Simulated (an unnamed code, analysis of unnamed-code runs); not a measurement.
# The vacancy V_Sr in SrAl2S4 (Cccm) at charge 0, part 2 of 2

How does the lattice of SrAl2S4 (Cccm) respond to V_Sr at charge 0, and which states lie at the filling edge? The model is a cell of 56 host atoms with 1 Sr taken out.

unnamed code; plane-wave PAW DFT, PBEsol; relaxation and single points of a defect supercell.

So far: The starting structure; Geometry, PBEsol.

### Step 3. Single point

Level of this step: plane-wave PAW DFT, PBEsol; single point of a neutral defect supercell on the structure relaxed with PBEsol (unnamed code).

This run also reports how far each state near the gap is spread.

q0.point/input.yaml

```yaml
crystal:
  checkpoint: "../q0.relax_smeared.run"
  host: checkpoint
basis:
  ecutwfc: 420
  xc_grid: 2
hamiltonian:
  xc: pbesol
kpoints:
  mp_grid: { grid: [1, 1, 1] }
scf:
  occupations: { method: fermi_dirac, width: 0.01 }
  max_iter: 100
output:
  forces: true
  eigenvalues: true
  charged_corrections:
    epsilon: [5.15, 4.65, 4.64]
    static_epsilon: [9.32, 8.46, 7.92]
    defect_position: [0.875, 0.375, 0.125]
  eigenstates: { localisation: true }
  populations: true
  band_densities: [{ bands: [v1, v1] }, { bands: [c1, c1] }]
  write_density: true
  write_potential: true
  volumetric_format: npy
checkpoint:
  read: "../q0.relax_smeared.run"
  write: "../q0.point.run"
  compress: false
  write_wavefunctions: false
  write_every: 100000
```

Launch:

```bash
$ dft run input.yaml --threads 4 --pin off --max-ram 7536MiB --backend cpu --events-out ev --progress --plain --runs-dir out
```

Numbers of over 12 decimals in the logs are rounded to 6 here.

What it wrote:

```text
[...]
crystal.checkpoint: the structure is that of <dir>, a `relax` run, at its step 5: its result, under pbesol at a charge of 0 e; 55 atoms read, 0 with a starting moment; crystal.structure_sha256 for this input is
[...]
Crystal: 55 atoms, lattice volume = 1277.713 Å³
Basis set: ecut = 420 eV, 24919 PW (Γ), exchange–correlation on 200×162×160 points (8 copies of the dense FFT grid, shifted against one another)
Bands: 210, of which v1, the nominal top of the filled ones, is band 155 counted from 1 (154 counted from 0)
Symmetry: 1 space group operations
[...]
k-points: 1
[...]
SCF iter   1: F=—  HF=-61229.381156 eV  |F-HF|=—  |Δ(HF+E_count)|=         —  Δρ=9.19e-7  dr2=3.14e-8  ethr=3.20e-11  ⟨swp⟩=3.0  Hψ=507  notcnv=0
[...]
SCF iter   2: F=-61229.381156 eV  HF=-61229.381156 eV  |F-HF|=1.87e-8  |Δ(HF+E_count)|=   1.75e-9  Δρ=7.34e-7  dr2=2.10e-8  ethr=1.01e-11  ⟨swp⟩=8.0  Hψ=1224  notcnv=0
SCF 1 converged in 2 iterations: F = -61229.381156 eV  dr2 = 2.10e-8
[...]
SCF converged after 2 iterations
Free energy (F): -61229.381156 eV
[...]
Internal energy: -61229.362285 eV  (E = F + TS)
E sigma→0 (E₀):  -61229.371720 eV
Entropy (-TS):   -0.018871 eV (-0.343 meV/atom)
Fermi energy:    4.107106 eV
[...]
--- Forces (eV/Å), atoms counted from 1 ---
  atom   1  Sr    -0.00061553    -0.00131314    -0.00316509
  atom   2  Sr    -0.00097022     0.00100541     0.00163106
  [... 16 atoms left out ...]
  atom  19  Al     0.00337648     0.00853765    -0.00148012
  atom  20  Al    -0.00324447    -0.00501535    -0.00389992
  [... 5 atoms left out ...]
  atom  26  S      0.00190087     0.00047203    -0.00265803
  [... 3 atoms left out ...]
  atom  30  S      0.00138826     0.00168299    -0.00407568
  [... 3 atoms left out ...]
  atom  34  S     -0.00168014    -0.00340431     0.00185023
  [... 2 atoms left out ...]
  atom  37  S      0.00355580     0.00287855     0.00334904
  [... 4 atoms left out ...]
  atom  42  S     -0.00279331     0.00178687     0.00431752
  atom  43  S      0.00365113    -0.00277882     0.00068596
  atom  44  S      0.00009848     0.00181633     0.00111598
  [... 1 atom left out ...]
  atom  46  S     -0.00383259    -0.00428355     0.00056303
  [... 9 atoms left out ...]
  max |Σ_I F_I| component: 1.46e-5 eV/Å
--- Band table (eV) ---
[...]
--- Löwdin populations: 55 sites ---
  site symbol       q [e]
     0     Sr      8.3157
     1     Sr      8.3071
  [... 16 atoms left out ...]
    18     Al      2.4224
    19     Al      2.4226
  [... 5 atoms left out ...]
    25      S      6.4377
  [... 3 atoms left out ...]
    29      S      6.4377
  [... 3 atoms left out ...]
    33      S      6.4378
  [... 2 atoms left out ...]
    36      S      6.4375
  [... 4 atoms left out ...]
    41      S      6.4328
    42      S      6.4334
    43      S      6.4327
  [... 1 atom left out ...]
    45      S      6.4335
  [... 9 atoms left out ...]
  spilling = 0.012335 (of n_electrons = 310.000000)
--- Band densities, each state counted as filled ---
  window                                       electrons  max residual (eV)  cut levels
  bands: [v1, v1]                               2.000000             1.2e-9           0
  bands: [c1, c1]                               2.000000             5.6e-9           0
```

The job ended after 5.1 s (4 threads of Arm Neoverse V2, shared host; peak memory 1.3 GiB).

From eigenstates.tsv, first k-point; energies on the run's zero. The participation number counts the atoms that a state is spread over, of 55; bands count from 0.

| spin | band | energy (eV) | occupation | participation | largest share on | share |
| --- | --- | --- | --- | --- | --- | --- |
| both | 150 | 3.820 | 2.00 | 41.5 | S39 | 0.03 |
| both | 151 | 3.990 | 2.00 | 36.9 | S37 | 0.04 |
| both | 152 | 4.018 | 2.00 | 35.4 | S43 | 0.04 |
| both | 153 | 4.051 | 1.99 | 35.1 | S37 | 0.04 |
| both | 154 | 4.091 | 1.66 | 26.2 | S34 | 0.06 |
| both | 155 | 4.123 | 0.35 | 28.7 | S44 | 0.06 |
| both | 156 | 7.946 | 0.00 | 34.9 | Sr5 | 0.08 |
| both | 157 | 8.008 | 0.00 | 42.1 | Sr4 | 0.06 |
| both | 158 | 8.138 | 0.00 | 32.7 | Sr2 | 0.09 |
| both | 159 | 8.294 | 0.00 | 45.3 | Sr6 | 0.03 |
| both | 160 | 8.363 | 0.00 | 43.9 | Sr7 | 0.05 |

Löwdin populations of the atoms near the centre, and their excess over far atoms of the same element, which can also hold differences between inequivalent host sites (the log counts sites from 0):

| atom | distance from the centre (Å) | electrons | excess |
| --- | --- | --- | --- |
| S37 | 3.09 | 6.438 | -0.118 |
| S34 | 3.09 | 6.438 | -0.117 |
| S26 | 3.09 | 6.438 | -0.117 |
| S30 | 3.09 | 6.438 | -0.117 |
| S43 | 3.15 | 6.433 | -0.122 |
| S46 | 3.15 | 6.433 | -0.122 |
| S42 | 3.15 | 6.433 | -0.122 |
| S44 | 3.16 | 6.433 | -0.122 |

Electrostatic potential energy in the ac plane at fractional y = 0.375, through the centre, with atoms of Sr and Al and S within 0.45 Å of it. With pseudopotentials it is smooth inside the atoms' cores, unlike the true potential.

Ten even steps from '0' (-32 eV) to '9' (11 eV), each cell a mean:
```
99840026899999999999999852257899999999999
99961001699999988899999861014899999888999
99997300489999863358999986212689999743479
89999865689999972003799999865789999840016
68999999999999996200379999998889999973001
57888999999999999742378899999988878887522
77655789999999999998777667899987643578887
87545557999999999999986444689998510015789
98656755799999999999987467557898730000478
99865554689999999999998656655899862000058
89887655689999999999999875445789987520157
88764577789999999999999876667789999876667
99840026899999999999999741368899999988888
99961001689999988899999850015899999877899
99997311489999974358999985103799999742368
89999876689999973002799999755799999840004
68999999999999996200279999999999999984101
67888999999999999742368889999999999998643
77556789999999999998777667899999999999998
87555568999999999999987544578999999999999
98656755899999999999997557656899999999999
99865654689999999999999755655799999999999
99987555689999999999999876544689999999999
99865677889999999999999877766789999999999
```
Columns run along a (14.7 Å; values clipped at the 3rd and 97th percentile), rows up along c (11.9 Å). Atoms in or near the plane, at fractional coordinates: Sr at (0.87, 0.63), Al at (0.63, 0.12), Al at (0.62, 0.62), Al at (0.12, 0.13), Al at (0.13, 0.63), S at (0.16, 0.43), S at (0.16, 0.92), S at (0.91, 0.34), S at (0.92, 0.83), S at (0.42, 0.33), S at (0.42, 0.83).

Valence density in the ac plane at fractional y = 0.375, through the centre, with atoms of Sr and Al and S within 0.45 Å of it. It is the smooth field of the valence electrons, not physical close to the nuclei.

Values in e/Å³, 13 rows by 16 columns, each cell a mean:
```
0.1 0.8 0.9 0.3 0.1 0.1 0.2 0.1 0.1 0.7 1.0 0.3 0.1 0.1 0.2 0.1
0.1 0.3 0.9 0.6 0.1 0.2 0.9 0.6 0.1 0.2 0.8 0.6 0.1 0.2 0.9 0.6
0.4 0.1 0.1 0.2 0.1 0.1 0.6 1.0 0.4 0.1 0.1 0.3 0.1 0.1 0.7 1.0
0.5 0.2 0.1 0.0 0.0 0.0 0.1 0.4 0.5 0.2 0.1 0.1 0.3 0.9 0.3 0.5
0.2 0.1 0.1 0.1 0.0 0.0 0.0 0.0 0.2 0.1 0.1 0.1 0.3 2.1 1.7 0.2
0.2 0.3 0.2 0.1 0.0 0.0 0.0 0.0 0.1 0.3 0.2 0.1 0.1 0.7 1.9 0.6
0.2 0.8 0.8 0.2 0.0 0.1 0.1 0.0 0.1 0.7 0.7 0.2 0.1 0.1 0.2 0.2
0.1 0.6 1.0 0.5 0.1 0.2 0.5 0.3 0.1 0.5 1.0 0.5 0.1 0.2 0.6 0.3
0.3 0.1 0.4 0.4 0.1 0.1 0.8 1.0 0.3 0.1 0.5 0.4 0.1 0.1 0.8 1.0
0.6 0.1 0.1 0.1 0.0 0.0 0.3 0.8 0.6 0.1 0.1 0.1 0.0 0.0 0.2 0.8
0.3 0.1 0.1 0.1 0.0 0.0 0.0 0.1 0.3 0.2 0.1 0.1 0.0 0.0 0.0 0.1
0.1 0.2 0.1 0.1 0.0 0.0 0.0 0.0 0.1 0.1 0.1 0.1 0.0 0.0 0.0 0.0
0.1 0.6 0.4 0.1 0.0 0.0 0.0 0.0 0.1 0.4 0.4 0.1 0.0 0.0 0.0 0.0
```
Columns run along a (14.7 Å), rows up along c (11.9 Å). Atoms in or near the plane, at fractional coordinates: Sr at (0.87, 0.63), Al at (0.63, 0.12), Al at (0.62, 0.62), Al at (0.12, 0.13), Al at (0.13, 0.63), S at (0.16, 0.43), S at (0.16, 0.92), S at (0.91, 0.34), S at (0.92, 0.83), S at (0.42, 0.33), S at (0.42, 0.83).

From the caveats of place-levels on the PBEsol run of this state at the zone centre alone, each cut to its opening words:

- charge 0: its only k-point is the zone centre, where a defect's energies can be off by tenths of an eV or more
- charge 0: its alignment with the host at atomic sites is doubtful: the mean over the far sites moves by +0.0639 eV from their farther parts to their nearer, more than [...]

### Step 4. What came out

```json
{"charge": "0", "total moment": "none, the run has no spin polarisation", "energy over the lowest state of this charge, uncorrected": "0.03 eV", "energy gained in the first finished relaxation of this state as set up": "0.85 eV, from the randomly displaced start", "largest displacement from the ideal sites": "0.11 Å", "atoms nearest to the centre": "S 3.09, S 3.09, S 3.09, S 3.09, S 3.15, S 3.15, S 3.15, S 3.16 Å", "states at the filling edge": "filled in part"}
```

What this shows: At charge 0 the cell relaxes by 0.85 eV from its start (a figure that depends in part on that start) in its first finished relaxation; after the last one (PBEsol) atoms stand up to 0.11 Å from the ideal sites. place-levels (PBEsol) holds charge 0 at 2 μB (lowest) and 0 μB (0.03 eV over the lowest), and puts (0/−1) at 0.31 eV above the valence top, with a gap of 3.80 eV. Another run of this charge, with another spin or start, lies 0.03 eV lower under PBEsol at the zone centre alone, a margin that sampling or further relaxation can turn. The energy fell by 0.854 eV from the randomly displaced start; against the sites as typed, Al20 ends farthest off, by 0.11 Å, once the mean shift is taken out. Under PBEsol at the zone centre alone, some levels at the filling edge are filled in part, under a smearing of 0.01 eV. Keep in mind: sampling at the zone centre alone can move energies of charged and open-shell states by tenths of an eV or more in cells of this size; PBEsol makes the gap too small and tends to spread out bound carriers.

[Logs are printed without paths, hosts, clocks, repeated set-up lines and the standing remarks that a program may print on its own settings, such as how far it seeks lower states.]

[Hosts, paths, dates, database ids (printed as entryN), source tags and the programs' standing remarks are cut or masked in the printed files.]

[A defect's name tells the site on which it was built; relaxed atoms can leave that site.]

[For some hosts the program warned that the k-mesh of the response run may be too coarse for force constants and the static dielectric constant; such warnings are not shown here.]
